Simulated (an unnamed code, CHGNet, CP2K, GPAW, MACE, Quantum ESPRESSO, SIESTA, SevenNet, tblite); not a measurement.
# SIESTA on Pnnm (COD entry) AlH3, size series (24 atoms): settings against a plane-wave reference, part 2 of 2

Wanted: SIESTA inputs and outputs for Pnnm (COD entry) AlH3, size series (24 atoms), checked against a plane-wave reference.

Program: SIESTA 5.4.2; the method stands at each step. Banners, paths, timers and routine set-up lines are dropped from the logs unmarked, and long logs keep their key lines alone; longer cuts are marked. The potentials were converted by us to PSML.

So far. Step 3 (PBE, SZP, shift 0.01 Ry, mesh 300 Ry): Against the first run (8.1 %), the force difference from the reference is 38 %, with 126 basis functions against 168: the smaller basis costs accuracy. Step 4 (LDA, DZP, shift 0.01 Ry, mesh 300 Ry): Against the first run (8.1 %), the force difference from the reference is 9.9 %; the model has changed, so this is no error of the program alone.

## (5) PBE, DZ, shift 0.01 Ry, mesh 300 Ry

Method: Kohn-Sham DFT, PBE, PseudoDojo 0.4.1 norm-conserving pseudopotentials (converted to PSML), numerical atomic orbitals (DZ), diagonalisation.

The pseudopotential files are exchanged too: the .psml files are now those for PBE.

input.fdf reads:

```
SystemLabel cell
NumberOfAtoms 24
NumberOfSpecies 2
%block ChemicalSpeciesLabel
  1 13 Al
  2 1 H
%endblock ChemicalSpeciesLabel
LatticeConstant 1.0 Ang
%block LatticeVectors
  5.38060 0.00000 0.00000
  0.00000 7.35550 0.00000
  0.00000 0.00000 5.77510
%endblock LatticeVectors
PAO.BasisSize DZ
PAO.EnergyShift 0.01 Ry
XC.Functional GGA
XC.Authors PBE
MeshCutoff 300 Ry
%block kgrid_Monkhorst_Pack
  1 0 0 0.0
  0 1 0 0.0
  0 0 1 0.0
%endblock kgrid_Monkhorst_Pack
SolutionMethod diagon
OccupationFunction FD
ElectronicTemperature 580 K
SCF.Mixer.Method Pulay
SCF.Mixer.Weight 0.15
SCF.Mixer.History 8
SCF.Mix Hamiltonian
MaxSCFIterations 300
SCF.DM.Tolerance 1e-04
SCF.H.Tolerance 1.0e-3 eV
WriteForces T
Write.HirshfeldPop T
Write.VoronoiPop T
Write.DM F
Write.H F
XML.Write F
AtomicCoordinatesFormat Fractional
%block AtomicCoordinatesAndAtomicSpecies
[... 24 atom lines left out: the same atoms as in the first run ...]
%endblock AtomicCoordinatesAndAtomicSpecies
```

Launch:

```sh
$ OMP_NUM_THREADS=1 siesta < input.fdf > output.txt
```

What it wrote:

```text
Version         : 5.4.2
reinit: System Name:
reinit: System Label: cell
initatom: Reading input for the pseudopotentials and atomic orbitals ----------
Species number:   1 Atomic number:   13 Label: Al
Species number:   2 Atomic number:    1 Label: H
Ground state valence configuration (from tables):   3s02  3p01  3d00  4f00
[... lines left out ...]
        iscf     Eharris(eV)        E_KS(eV)     FreeEng(eV)     dDmax    Ef(eV) dHmax(eV)
[... lines left out ...]
SCF Convergence by DM+H criterion
[... lines left out ...]
SCF cycle converged after 10 iterations
[... lines left out ...]
   Max    2.705706
[... lines left out ...]
   Max    2.705706    constrained
Stress tensor Voigt[x,y,z,yz,xz,xy] (kbar):      -71.67      -64.81       42.78        1.18        1.75       10.61
[... lines left out ...]
siesta: FreeEng =      -657.088362
[... lines left out ...]
siesta:         Fermi =      -4.550268
[... lines left out ...]
siesta:           0.01949465          0.01433219  eV/Ang**3
siesta:          31.23387802         22.96269587  kBar
    Orbital volume contribution        =           7.391026 eV
    (Free)E + p_basis*V_orbitals       =        -649.697336 eV
    (Free)Eharris+ p_basis*V_orbitals  =        -649.697336 eV
Hirshfeld Atomic Populations:
Atom #   charge [q] valence [e]  Species
     1     0.353030    2.646970  Al
     2     0.365592    2.634408  Al
     3     0.263447    2.736553  Al
[...]
7    -0.098269    1.098269  H
     8    -0.103265    1.103265  H
     9    -0.104256    1.104256  H
[...]
--------------------
 Total    -0.000004
Voronoi Atomic Populations:
Atom #   charge [q] valence [e]  Species
[...]
5     0.279338    2.720662  Al
     6     0.266697    2.733303  Al
[...]
23    -0.111332    1.111332  H
    24    -0.125824    1.125824  H
--------------------
 Total    -0.000004
```

Against the reference:

```yaml
r_m_s_force_component: 0.8348 eV/Å
r_m_s_difference_of_force_components: 171.5 meV/Å
longest_difference_of_force_vectors: 659.1 meV/Å
force_difference_over_r_m_s_force: 24.51 %
slope_of_forces_against_the_reference_s: 1.181
correlation_of_force_components: 0.9904
spacing_of_highest_filled_and_lowest_empty_level: 3.392 eV
gap_difference: -0.2776 eV
pressure: 3.123 GPa
pressure_difference: 2.94 GPa
```

This is a coarse setting, run to see what it loses.

Against the first run (8.1 %), the force difference from the reference is 25 %, with 84 basis functions against 168: the smaller basis costs accuracy.

The difference per atom is largest on Al (0.45 eV/Å on average, against 0.14 on H).

## (6) PBE, DZP, shift 0.002 Ry, mesh 300 Ry

Method: Kohn-Sham DFT, PBE, PseudoDojo 0.4.1 norm-conserving pseudopotentials (converted to PSML), numerical atomic orbitals (DZP), diagonalisation.

input.fdf, as its differences from that of step 5:

```diff
@@ -13,4 +13,4 @@
 %endblock LatticeVectors
-PAO.BasisSize DZ
-PAO.EnergyShift 0.01 Ry
+PAO.BasisSize DZP
+PAO.EnergyShift 0.002 Ry
 XC.Functional GGA
```

What it wrote:

```text
Version         : 5.4.2
reinit: System Name:
reinit: System Label: cell
initatom: Reading input for the pseudopotentials and atomic orbitals ----------
Species number:   1 Atomic number:   13 Label: Al
Species number:   2 Atomic number:    1 Label: H
Ground state valence configuration (from tables):   3s02  3p01  3d00  4f00
Ground state valence configuration (from tables):   1s01  2p00  3d00  4f00
---- Processing specs for species: Al
GGA--PBE XC_GGA_X_PBE--XC_GGA_C_PBE pb
---- Processing specs for species: H
GGA--PBE XC_GGA_X_PBE--XC_GGA_C_PBE pb
Al pseudopotential only contains V_ls up to l=2 -- lmxkb reset.
H pseudopotential only contains V_ls up to l=1 -- lmxkb reset.
Using PAO.SplitTailNorm
%block ChemicalSpeciesLabel
[... lines left out ...]
Total number of electrons:    36.000000
[... lines left out ...]
stepf: Fermi-Dirac step function
        iscf     Eharris(eV)        E_KS(eV)     FreeEng(eV)     dDmax    Ef(eV) dHmax(eV)
[... lines left out ...]
SCF Convergence by DM+H criterion
[... lines left out ...]
SCF cycle converged after 11 iterations
[... lines left out ...]
   Max    2.224668
[... lines left out ...]
   Max    2.224668    constrained
Stress tensor Voigt[x,y,z,yz,xz,xy] (kbar):      -67.88      -47.73       54.61        1.35        1.53        8.62
[... lines left out ...]
siesta: DEna    =       -24.958034
siesta: DUscf   =         7.850370
siesta: Ex      =      -313.795765
siesta: Ec      =       -35.510421
siesta: Exc     =      -349.306185
siesta: Eharris =      -661.273090
siesta: Etot    =      -661.273090
siesta: FreeEng =      -661.273090
siesta: Final energy (eV):
siesta:  Band Struct. =    -402.648693
siesta:       Kinetic =     413.381958
siesta:       Hartree =     102.166626
siesta:         Exch. =    -313.795765
siesta:         Corr. =     -35.510421
siesta:   Exch.-corr. =    -349.306185
siesta:  Ion-electron =    -620.763129
siesta:       Ion-ion =    -206.752360
siesta:         Total =    -661.273090
siesta:         Fermi =      -6.785064
siesta: Stress tensor (static) (eV/Ang**3):
siesta:    -0.042370    0.005380    0.000954
siesta:     0.005380   -0.029788    0.000841
siesta:     0.000954    0.000841    0.034087
siesta: Cell volume =        228.561152 Ang**3
siesta: Pressure (static):
siesta:                Solid            Molecule  Units
siesta:           0.00013821          0.00006490  Ry/Bohr**3
siesta:           0.01269028          0.00595839  eV/Ang**3
siesta:          20.33207792          9.54639066  kBar
    Orbital volume contribution        =          21.112644 eV
    (Free)E + p_basis*V_orbitals       =        -640.160447 eV
    (Free)Eharris+ p_basis*V_orbitals  =        -640.160447 eV
Hirshfeld Atomic Populations:
Atom #   charge [q] valence [e]  Species
     1     0.326001    2.673999  Al
     2     0.337477    2.662523  Al
     3     0.266764    2.733236  Al
[...]
7    -0.103042    1.103042  H
     8    -0.106550    1.106550  H
     9    -0.098153    1.098153  H
[...]
--------------------
 Total    -0.000001
Voronoi Atomic Populations:
Atom #   charge [q] valence [e]  Species
[...]
5     0.282592    2.717408  Al
     6     0.268031    2.731969  Al
[...]
23    -0.105711    1.105711  H
    24    -0.117742    1.117742  H
--------------------
 Total    -0.000001
```

Against the reference:

```yaml
r_m_s_force_component: 0.7264 eV/Å
r_m_s_difference_of_force_components: 62.76 meV/Å
longest_difference_of_force_vectors: 232.4 meV/Å
force_difference_over_r_m_s_force: 8.967 %
slope_of_forces_against_the_reference_s: 1.035
correlation_of_force_components: 0.9968
spacing_of_highest_filled_and_lowest_empty_level: 3.619 eV
gap_difference: -0.0509 eV
pressure: 2.033 GPa
pressure_difference: 1.85 GPa
```

Against the first run (8.1 %), the force difference from the reference is 9.0 %.

## (7) Side by side

Differences are against the plane-wave reference, forces as r.m.s. over components; share is that over the reference's r.m.s. force, slope the least-squares factor from reference forces to these. Total energies of different programs have different zeros and aren't compared.

```
                                                 run  Δ force, r.m.s. (meV/Å)  share (%)  slope  Δ pressure (GPa)  Δ gap (eV)  cores
                                           reference                        -          -      -                 -           -      1
         SIESTA PBE, DZP, shift 0.01 Ry, mesh 300 Ry                     56.4       8.05  1.038              1.60     -0.0388      1
SIESTA PBE, SZP, shift 0.01 Ry, mesh 300 Ry (coarse)                      268       38.3  1.125              3.46      -0.169      1
         SIESTA LDA, DZP, shift 0.01 Ry, mesh 300 Ry                     69.2       9.89  0.984            -0.597       -0.36      1
 SIESTA PBE, DZ, shift 0.01 Ry, mesh 300 Ry (coarse)                      172       24.5  1.181              2.94      -0.278      1
        SIESTA PBE, DZP, shift 0.002 Ry, mesh 300 Ry                     62.8       8.97  1.035              1.85     -0.0509      1
```

Rows marked coarse were listed beforehand as settings not expected to be converged; some can still land near the reference.

Mean charges by element (e), by run and scheme:

```
                                         run     scheme     Al      H
 SIESTA PBE, DZP, shift 0.01 Ry, mesh 300 Ry  Hirshfeld  +0.29  -0.10
 SIESTA LDA, DZP, shift 0.01 Ry, mesh 300 Ry  Hirshfeld  +0.27  -0.09
SIESTA PBE, DZP, shift 0.002 Ry, mesh 300 Ry  Hirshfeld  +0.30  -0.10
```

A second geometry, displaced anew (every atom was moved at random, 0.06 Å r.m.s. a Cartesian component (hydrogen 0.6 of that)), gives an energy difference that all programs can be tested on. The reference puts it at -5.634 meV/atom.

```
                                         run  energy less the first geometry's (meV/atom)  error (meV/atom)  force share at the second geometry (%)
 SIESTA PBE, DZP, shift 0.01 Ry, mesh 300 Ry                                       -4.830             0.804                                    7.29
 SIESTA PBE, SZP, shift 0.01 Ry, mesh 300 Ry                                      -0.6556              4.98                                    32.2
 SIESTA LDA, DZP, shift 0.01 Ry, mesh 300 Ry                                       -3.034              2.60                                    9.12
  SIESTA PBE, DZ, shift 0.01 Ry, mesh 300 Ry                                       -10.97             -5.34                                    22.1
SIESTA PBE, DZP, shift 0.002 Ry, mesh 300 Ry                                       -4.656             0.978                                    8.23
```

## (8) Results

```
nearest in forces : SIESTA PBE, DZP, shift 0.01 Ry, mesh 300 Ry, 8.1 %
```

In words: The PBE runs in local orbitals, coarse settings apart, differ by 8.1 % (SIESTA PBE, DZP, shift 0.01 Ry, mesh 300 Ry) to 9.0 % (SIESTA PBE, DZP, shift 0.002 Ry, mesh 300 Ry); basis, grid and potentials can all enter. Rows with another functional or a dispersion term differ by 9.9 % (SIESTA LDA, DZP, shift 0.01 Ry, mesh 300 Ry), which mixes the change of model with differences of basis and potentials. Runs with settings chosen to be coarse differ by 25 % (SIESTA PBE, DZ, shift 0.01 Ry, mesh 300 Ry) to 38 % (SIESTA PBE, SZP, shift 0.01 Ry, mesh 300 Ry), their programs' other errors included. SIESTA PBE, DZ, shift 0.01 Ry, mesh 300 Ry stiffens the forces by a factor of 1.18 while following their directions (correlation 0.990); the slopes of the 5 SIESTA runs lie between 0.98 and 1.18; the difference isn't even, but is largest on one element. At the same functional, gaps differ from the reference's 3.67 eV by between -0.28 and -0.04 eV. These are spacings on the run's k-points, which needn't hold the band edges. In pressure, SIESTA PBE, SZP, shift 0.01 Ry, mesh 300 Ry misses by +3.5 GPa, at the same functional. The mean charges agree among these rows within 0.03 e. The energy difference between the two geometries, -5.63 meV/atom in the reference, is met best by SIESTA PBE, DZP, shift 0.01 Ry, mesh 300 Ry (+0.804) and worst by SIESTA PBE, DZ, shift 0.01 Ry, mesh 300 Ry (coarse) (-5.34). The reference's pressure holds the uncorrected Pulay stress of its 45 Ry basis, so small pressure differences, and their order, may be the reference's own error. The cell is under 6 Å thick along two periodic directions, so every atom has periodic images of itself close by, which move with it and show among its neighbours and in g(r). The reference's stress is far from hydrostatic: its diagonal is 4.1, 3.1, -6.6 GPa, compression counted positive. The electronic-structure runs sample only Γ, in a cell whose shortest periodic width is 5 Å.

[Also dropped from logs without a mark: logging warnings of Python, and SIESTA's first energy breakdown and zero terms.]

[Logs are printed without paths, hosts, clocks, repeated set-up lines and the standing remarks that a program may print on its own settings, such as how far it seeks lower states.]

[Hosts, paths, dates, database ids (printed as entryN), source tags and the programs' standing remarks are cut or masked in the printed files.]

[This study's Quantum ESPRESSO runs used version 7.5.]
